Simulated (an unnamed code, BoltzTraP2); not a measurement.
**GaN: gap and masses at several levels of theory**

Wanted: gap, extrema and masses of GaN under several levels of theory at one cell.

Program: the unnamed code. Level of theory: DFT PBEsol, scalar-relativistic, plane waves, PAW, in the first sound run; inputs show where later runs differ. Results are calculated unless marked as measured.

The experiments to compare with:

For GaN, wurtzite (bulk crystal), “Thermoelectric Properties of GaN with Carrier Concentration Modulation: An Experimental and Theoretical Investigation” (2020, arxiv:2008.11387) quotes earlier work: band gap (direct gap at Gamma, literature experimental value) 3.4 eV [Rounded literature gap quoted in passing in the theory part; sample, method and …].

For GaN, wurtzite (bulk crystal), “Studying electronic properties in GaN without electrical contacts using γ-γ vs e−-γ Perturbed Angular Correlations” (2019, pmc:6823545) quotes earlier work: effective mass (electron, conduction band minimum, earlier experiment) 0.2 m_e [Cited literature value; slight anisotropy neglected; sample and temperature not stated].

The database entry behind the starting cell differs from later determinations by our own check (about 0.3 % short, ideal inner coordinate), so it need not match the best structure at ambient conditions.

## (1) Starting point

It takes space group P6_3mc (No. 186, hexagonal). The conventional cell has a = 3.180 Å, b = 3.180 Å, c = 5.166 Å, α = 90.00°, β = 90.00°, γ = 120.00°. Nearest to Ga lie 4 N at 1.94 to 1.95 Å. N has 4 Ga at 1.94 to 1.95 Å nearest. Farther neighbours and most contacts between anions are not listed.

## (2) The cell as tabulated

The cell keeps its given size, so that the results do not carry the functional's error in volume. The ions relax in it.

Input file input.yaml:

```yaml
crystal:
  lattice:
    - [3.18, 0.0, 0.0]
    - [-1.59, 2.753961, 0.0]
    - [0.0, 0.0, 5.166]
  atoms:
    - { symbol: Ga, position: [0.333333, 0.666667, 0.0] }
    - { symbol: Ga, position: [0.666667, 0.333333, 0.5] }
    - { symbol: "N", position: [0.333333, 0.666667, 0.375] }
    - { symbol: "N", position: [0.666667, 0.333333, 0.875] }
kpoints:
  mp_grid: { grid: [12, 12, 6] }
hamiltonian:
  xc: pbesol
scf:
  occupations: { method: gaussian, width: 0.02 }
output:
  forces: true
  stress: true
  eigenvalues: true
  populations: true
relax:
  adjacent_minimum: "off"
  f_tol: 0.001
  max_steps: 60
```

Launch:

```bash
$ dft run input.yaml --threads 4 --pin off --max-ram 9216MiB --backend cpu --events-out ev --progress --plain --runs-dir out
```

Numbers of over 12 decimals in the logs are rounded to 6 here.

The program printed:

```text
[...]
atoms:
    - { symbol: Ga, position: [0.333333, 0.666667, -0.0010513] }
    - { symbol: Ga, position: [0.666667, 0.333333, 0.498949] }
    - { symbol: N, position: [0.333333, 0.666667, 0.376051] }
    - { symbol: N, position: [0.666667, 0.333333, 0.876051] }
--- Löwdin populations: 4 sites ---
  site symbol       q [e]
     0     Ga     12.2508
     1     Ga     12.2508
     2      N      5.7119
     3      N      5.7119
  spilling = 0.002075 (of n_electrons = 36.000000)
[key lines of the parts left out:]
SCF converged after 4 iterations
Free energy (F): -8245.693153 eV
Fermi energy:    10.660906 eV
P = ⅓ Tr σ = 1.0284 GPa (10.284 kbar)
```

Run time: 8.9 s. Hardware: 4 threads of Arm Neoverse V1, shared host; peak memory 0.43 GiB.

Step by step:

```csv
step,energy less that of the first step (eV),largest force component (eV/Å)
1,0.0000,0.1330
2,-0.0007,0.0928
3,-0.0014,0.0028
4,-0.0014,0.0028
5,-0.0014,0.0003
```

The run keeps the 12 symmetry operations that it works with, so distortions that break them were not tested.

Final coordinates:

```xyz
4
Lattice="3.1800 0.0000 0.0000 -1.5900 2.7540 0.0000 0.0000 0.0000 5.1660" Properties=species:S:1:pos:R:3 pbc="T T T"
Ga    0.0000    1.8360   -0.0054
Ga    1.5900    0.9180    2.5776
N     0.0000    1.8360    1.9427
N     1.5900    0.9180    4.5257
```

Numbers from this step:

```yaml
free_energy: -8245.6932 eV
pressure: 1.028 GPa
energy_per_atom: -2061.4233 eV
volume_per_atom: 11.31 Å³
vbm_k: 0, 0, 0
cbm_k: 0, 0, 0
gap_on_the_ground_state_mesh: 1.921 eV
direct_gap_on_the_ground_state_mesh: 1.921 eV
```

The relaxation ends 0.4 meV an atom lower, with a largest force component of 3.0e-4 eV/Å.

## (3) Effective masses

Central differences along 13 directions give the curvature at each extremum. Two step lengths are used, which the caption names.

Input file input.yaml:

```yaml
crystal:
  lattice:
    - [3.1800001247, 0.0, 0.0]
    - [-1.5900000623, 2.753960892, 0.0]
    - [0.0, 0.0, 5.166]
  atoms:
    - { symbol: Ga, position: [0.3333333333, 0.6666666667, -0.0010513031] }
    - { symbol: Ga, position: [0.6666666667, 0.3333333333, 0.4989486969] }
    - { symbol: "N", position: [0.3333333333, 0.6666666667, 0.3760513031] }
    - { symbol: "N", position: [0.6666666667, 0.3333333333, 0.8760513031] }
kpoints:
  mp_grid: { grid: [12, 12, 6] }
hamiltonian:
  xc: pbesol
scf:
  occupations: { method: gaussian, width: 0.01 }
  n_extra_bands: 10
output:
  eigenvalues: true
  eigenstates:
    kpoints:
      - [0.0, 0.0, 0.0]
      - [0.004048902, -0.002024451, 0.0]
      - [0.0, 0.003506452, 0.0]
      - [0.0, 0.0, 0.006577555]
      - [0.002863006, 0.001047933, 0.0]
      - [0.002863006, -0.003910939, 0.0]
      - [0.002863006, -0.001431503, 0.004651034]
      - [0.002863006, -0.001431503, -0.004651034]
      [... 98 more points cut here ...]
checkpoint:
  read: start.run
  write: ck
  compress: false
  write_wavefunctions: false
  write_every: 100000
```

The program printed:

```text
Warning: checkpoint.read: basis.xc_grid differs: saved 2, current 1 (points along each axis for each point of the dense box; where the key is left out runs that use forces, runs that use the stress, dielectric runs by a finite field, finite-displacement phonons, runs of phonons.displacement_patterns under a GGA or a meta-GGA, phonons by method: dfpt, dielectric runs by the response, runs on support functions, runs on [...]
[...]
--- Band table (eV; the first three rows and the last of 76) ---
  k-point 0: bands = [... 14 lower, 8.6378, 9.6742, 9.7003, 9.7003, 11.6214, 13.9109, 18.8656, 19.5272, ... 6 higher]
  k-point 1: bands = [... 14 lower, 8.7057, 8.8576, 9.6260, 9.6260, 12.3045, 13.9683, 18.6703, 19.5581, ... 6 higher]
  k-point 2: bands = [... 14 lower, 8.8930, 8.8930, 9.4244, 9.4244, 13.2950, 14.0667, 18.2630, 18.6894, ... 6 higher]
  k-point 75: bands = [... 14 lower, 5.4031, 5.4031, 8.2104, 8.2104, 16.0993, 16.0993, 16.9351, 16.9351, ... 6 higher]
[key lines of the parts left out:]
SCF converged after 6 iterations
Free energy (F): -8245.693148 eV
Fermi energy:    10.660846 eV
```

Wall time 5.3 s (4 threads); peak memory 0.41 GiB.

Numbers from this step:

```
free energy                     : -8245.6931 eV
gap                             : 1.921 eV
least direct gap at the extrema : 1.921 eV
```

Principal masses from central differences at 0.008 and 0.03 1/Å; none where several bands meet, where no mass tensor could be fitted or where the gap at the point is too small for a parabola. Band extrema:

| band | point | k1 | k2 | k3 | valleys in the zone | degeneracy | E - E_VBM (eV) | direct gap there (eV) | m1 (m_e) | m2 (m_e) | m3 (m_e) | DOS mass of one valley (m_e) | conductivity mass (m_e) | non-parabolicity (1/eV) |
| --- | --- | --- | --- | --- | --- | --- | --- | --- | --- | --- | --- | --- | --- | --- |
| conduction | Γ | 0 | 0 | 0 | 1 | 1 | 1.921 | 1.921 | 0.159 | 0.175 | 0.175 | 0.17 | 0.17 | - |
| valence | Γ | 0 | 0 | 0 | 1 | 2 | 0 | 1.921 | - | - | - | - | - | - |

The refined gap is 1.921 eV, within a few meV of the value on the ground-state mesh.

## (4) Ground state, LDA

This step: DFT LDA, scalar-relativistic, plane waves, PAW (unnamed code).

input.yaml, the sections that differ from step 3:

```yaml
hamiltonian:
  xc: lda
scf:
  occupations: { method: gaussian, width: 0.01 }
output:
  forces: true
  stress: true
  eigenvalues: true
  populations: true
  write_density: true
  write_potential: true
  elf: true
  volumetric_format: npy
# crystal, kpoints: as in step 3
# checkpoint: removed
```

The program printed:

```text
[...]
Crystal: 4 atoms, lattice volume = 45.242 Å³
Basis set: ecut = 420 eV, 881 PW (Γ)
Bands: 22, of which v1, the nominal top of the filled ones, is band 18 counted from 1 (17 counted from 0)
Symmetry: 12 space group operations
[...]
k-points: 76 of 864 (time reversal used)
[...]
k-point 2: bands = [... 14 lower, 8.6622, 8.6622, 9.1938, 9.1938, 13.0904, 13.8243, 17.9852, 18.3921]
  k-point 75: bands = [... 14 lower, 5.1806, 5.1806, 7.9785, 7.9785, 15.8466, 15.8466, 16.6937, 16.6937]
--- Löwdin populations: 4 sites ---
  site symbol       q [e]
     0     Ga     12.2658
     1     Ga     12.2658
     2      N      5.6976
     3      N      5.6976
  spilling = 0.002037 (of n_electrons = 36.000000)
[key lines of the parts left out:]
SCF converged after 6 iterations
Free energy (F): -8164.174263 eV
Fermi energy:    10.463456 eV
P = ⅓ Tr σ = -4.4614 GPa (-44.614 kbar)
```

The job ended after 2.5 s (4 threads; peak memory 0.4 GiB; 9.4 s of CPU time).

This step gave:

```
free energy                         : -8164.1743 eV
pressure                            : -4.461 GPa
energy per atom                     : -2041.0436 eV
gap on the ground-state mesh        : 1.986 eV
direct gap on the ground-state mesh : 1.986 eV
```

Between step 3 and this run (LDA and other band count) the value for the gap on the ground-state mesh moves from 1.92 eV to 1.99 eV.

## (5) Curvature at the band edges, LDA

Against step 3, at the same geometry, the functional changes.

input.yaml, the sections that differ from step 4:

```yaml
scf:
  occupations: { method: gaussian, width: 0.01 }
  n_extra_bands: 10
output:
  eigenvalues: true
  eigenstates:
    kpoints:
      - [0.0, 0.0, 0.0]
      - [0.004048902, -0.002024451, 0.0]
      - [0.0, 0.003506452, 0.0]
      - [0.0, 0.0, 0.006577555]
      - [0.002863006, 0.001047933, 0.0]
      - [0.002863006, -0.003910939, 0.0]
      - [0.002863006, -0.001431503, 0.004651034]
      - [0.002863006, -0.001431503, -0.004651034]
      [... 98 more points cut here ...]
checkpoint:
  read: start.run
  write: ck
  compress: false
  write_wavefunctions: false
  write_every: 100000
# crystal, kpoints, hamiltonian: as in step 4
```

Total energies of two functionals don't compare.

The program printed:

```text
[...]
Crystal: 4 atoms, lattice volume = 45.242 Å³
Basis set: ecut = 420 eV, 881 PW (Γ)
Bands: 28, of which v1, the nominal top of the filled ones, is band 18 counted from 1 (17 counted from 0)
Symmetry: 12 space group operations
[...]
k-points: 76 of 864 (time reversal used)
[...]
--- Band table (eV; the first three rows and the last of 76) ---
  k-point 0: bands = [... 14 lower, 8.4072, 9.4437, 9.4702, 9.4702, 11.4566, 13.6574, 18.5873, 19.2201, ... 6 higher]
  k-point 1: bands = [... 14 lower, 8.4751, 8.6436, 9.3958, 9.3958, 12.1193, 13.7171, 18.3933, 19.2542, ... 6 higher]
  k-point 2: bands = [... 14 lower, 8.6621, 8.6621, 9.1937, 9.1937, 13.0903, 13.8243, 17.9851, 18.3921, ... 6 higher]
  k-point 75: bands = [... 14 lower, 5.1806, 5.1806, 7.9785, 7.9785, 15.8466, 15.8466, 16.6937, 16.6937, ... 6 higher]
[key lines of the parts left out:]
SCF converged after 2 iterations
Free energy (F): -8164.174263 eV
Fermi energy:    10.463412 eV
```

Run time: 4.3 s. Hardware: 4 threads; peak memory 0.41 GiB.

Numbers from this step:

```
gap                             : 1.986 eV
least direct gap at the extrema : 1.986 eV
```

Principal masses from central differences at 0.008 and 0.03 1/Å; none where several bands meet, where no mass tensor could be fitted or where the gap at the point is too small for a parabola. Band extrema:

```
      band  point  k1  k2  k3  valleys in the zone  degeneracy  E - E_VBM (eV)  direct gap there (eV)  m1 (m_e)  m2 (m_e)  m3 (m_e)  DOS mass of one valley (m_e)  conductivity mass (m_e)  non-parabolicity (1/eV)
conduction      Γ   0   0   0                    1           1           1.986                  1.986     0.166     0.184     0.184                         0.178                    0.178                        -
   valence      Γ   0   0   0                    1           2               0                  1.986         -         -         -                             -                        -                        -
```

The gap goes from 1.92 eV at the first level to 1.99 eV.

## (6) Self-consistent run, PBE

This step: DFT PBE, scalar-relativistic, plane waves, PAW (unnamed code).

input.yaml, the sections that differ from step 5:

```yaml
hamiltonian:
  xc: pbe
scf:
  occupations: { method: gaussian, width: 0.01 }
output:
  forces: true
  stress: true
  eigenvalues: true
  populations: true
# crystal, kpoints: as in step 5
# checkpoint: removed
```

The program printed:

```text
[...]
Crystal: 4 atoms, lattice volume = 45.242 Å³
Basis set: ecut = 420 eV, 881 PW (Γ), exchange–correlation on 48×48×72 points (8 copies of the dense FFT grid, shifted against one another)
Bands: 22, of which v1, the nominal top of the filled ones, is band 18 counted from 1 (17 counted from 0)
Symmetry: 12 space group operations
[...]
k-points: 76 of 864 (time reversal used)
[...]
k-point 2: bands = [... 14 lower, 9.0427, 9.0427, 9.5681, 9.5681, 13.4906, 14.2854, 18.5105, 18.9503]
  k-point 75: bands = [... 14 lower, 5.6085, 5.6085, 8.3663, 8.3663, 16.3353, 16.3353, 17.2073, 17.2073]
--- Löwdin populations: 4 sites ---
  site symbol       q [e]
     0     Ga     12.2242
     1     Ga     12.2242
     2      N      5.7388
     3      N      5.7388
  spilling = 0.002055 (of n_electrons = 36.000000)
[key lines of the parts left out:]
SCF converged after 6 iterations
Free energy (F): -8335.797891 eV
Fermi energy:    10.829783 eV
P = ⅓ Tr σ = 7.2917 GPa (72.917 kbar)
```

Wall time 2.2 s (4 threads); peak memory 0.4 GiB.

This step gave:

| Quantity | Value |
| --- | --- |
| free energy | -8335.7979 eV |
| pressure | 7.292 GPa |
| energy per atom | -2083.9495 eV |
| gap on the ground-state mesh | 1.978 eV |
| direct gap on the ground-state mesh | 1.978 eV |

For the gap on the ground-state mesh, step 4 gave 1.99 eV; this run, with PBE, gives 1.98 eV.

## (7) Effective masses, PBE

Against step 5, at the same geometry, the functional changes.

input.yaml, the sections that differ from step 6:

```yaml
scf:
  occupations: { method: gaussian, width: 0.01 }
  n_extra_bands: 10
output:
  eigenvalues: true
  eigenstates:
    kpoints:
      - [0.0, 0.0, 0.0]
      - [0.004048902, -0.002024451, 0.0]
      - [0.0, 0.003506452, 0.0]
      - [0.0, 0.0, 0.006577555]
      - [0.002863006, 0.001047933, 0.0]
      - [0.002863006, -0.003910939, 0.0]
      - [0.002863006, -0.001431503, 0.004651034]
      - [0.002863006, -0.001431503, -0.004651034]
      [... 98 more points cut here ...]
checkpoint:
  read: start.run
  write: ck
  compress: false
  write_wavefunctions: false
  write_every: 100000
# crystal, kpoints, hamiltonian: as in step 6
```

The program printed:

```text
[...]
Crystal: 4 atoms, lattice volume = 45.242 Å³
Basis set: ecut = 420 eV, 881 PW (Γ)
Bands: 28, of which v1, the nominal top of the filled ones, is band 18 counted from 1 (17 counted from 0)
Symmetry: 12 space group operations
[...]
k-points: 76 of 864 (time reversal used)
[...]
--- Band table (eV; the first three rows and the last of 76) ---
  k-point 0: bands = [... 14 lower, 8.7901, 9.8162, 9.8409, 9.8409, 11.8188, 14.1354, 19.1114, 19.7804, ... 6 higher]
  k-point 1: bands = [... 14 lower, 8.8574, 9.0099, 9.7675, 9.7675, 12.4959, 14.1919, 18.9160, 19.8113, ... 6 higher]
  k-point 2: bands = [... 14 lower, 9.0427, 9.0427, 9.5682, 9.5682, 13.4906, 14.2855, 18.5105, 18.9503, ... 6 higher]
  k-point 75: bands = [... 14 lower, 5.6085, 5.6085, 8.3664, 8.3664, 16.3353, 16.3353, 17.2074, 17.2074, ... 6 higher]
[key lines of the parts left out:]
SCF converged after 6 iterations
Free energy (F): -8335.797880 eV
Fermi energy:    10.829843 eV
```

Elapsed: 4.9 s, on 4 threads; peak memory 0.41 GiB; 19 s of CPU time.

Numbers from this step:

| Quantity | Value |
| --- | --- |
| gap | 1.978 eV |
| least direct gap at the extrema | 1.978 eV |

Principal masses from central differences at 0.008 and 0.03 1/Å; none where several bands meet, where no mass tensor could be fitted or where the gap at the point is too small for a parabola. Band extrema:

```csv
band,point,k1,k2,k3,valleys in the zone,degeneracy,E - E_VBM (eV),direct gap there (eV),m1 (m_e),m2 (m_e),m3 (m_e),DOS mass of one valley (m_e),conductivity mass (m_e),non-parabolicity (1/eV)
conduction,Γ,0,0,0,1,1,1.978,1.978,0.162,0.179,0.179,0.173,0.173,-
valence,Γ,0,0,0,1,2,0,1.978,-,-,-,-,-,-
```

The gap goes from 1.92 eV at the first level to 1.98 eV.

## (8) Ground state, r2SCAN

The same cell under r2SCAN, with the cutoff that its files recommend.

This step: DFT r2SCAN, scalar-relativistic, plane waves, PAW (unnamed code).

input.yaml, the sections that differ from step 7:

```yaml
hamiltonian:
  xc: r2scan
scf:
  occupations: { method: gaussian, width: 0.01 }
output:
  forces: true
  stress: true
  eigenvalues: true
  populations: true
  write_density: true
  write_potential: true
  elf: true
  volumetric_format: npy
# crystal, kpoints: as in step 7
# checkpoint: removed
```

The program printed:

```text
[...]
Crystal: 4 atoms, lattice volume = 45.242 Å³
Basis set: ecut = 500 eV, 1129 PW (Γ), exchange–correlation on 96×96×160 points (64 copies of the dense FFT grid, shifted against one another)
Bands: 22, of which v1, the nominal top of the filled ones, is band 18 counted from 1 (17 counted from 0)
Symmetry: 12 space group operations
[...]
k-point 2: bands = [... 14 lower, 8.7432, 8.7432, 9.2841, 9.2841, 13.6699, 14.5528, 18.9494, 19.3852]
  k-point 75: bands = [... 14 lower, 5.2411, 5.2411, 8.0447, 8.0447, 16.6540, 16.6540, 17.4763, 17.4763]
--- Löwdin populations: 4 sites ---
  site symbol       q [e]
     0     Ga     12.1734
     1     Ga     12.1734
     2      N      5.7853
     3      N      5.7853
  spilling = 0.002296 (of n_electrons = 36.000000)
[key lines of the parts left out:]
SCF converged after 8 iterations
Free energy (F): -8352.773469 eV
Fermi energy:    10.762386 eV
P = ⅓ Tr σ = 1.0686 GPa (10.686 kbar)
```

It took 6 s on 4 threads; peak memory 0.51 GiB.

This step gave:

```yaml
free_energy: -8352.7735 eV
pressure: 1.069 GPa
energy_per_atom: -2088.1934 eV
gap_on_the_ground_state_mesh: 2.397 eV
direct_gap_on_the_ground_state_mesh: 2.397 eV
```

Against step 4 (now r2SCAN and cutoff 500 eV), the gap on the ground-state mesh goes from 1.99 to 2.40 eV. The first move goes the expected way: in the generalised Kohn-Sham scheme the meta-GGA's τ-dependent potential widens gaps.

(Continued in part 2 of 2.)

[Launcher and loader lines and one remark on files are left out of these logs.]

[Logs are printed without paths, hosts, clocks, repeated set-up lines and the standing remarks that a program may print on its own settings, such as how far it seeks lower states.]

[Hosts, paths, dates, database ids (printed as entryN), source tags and the programs' standing remarks are cut or masked in the printed files.]
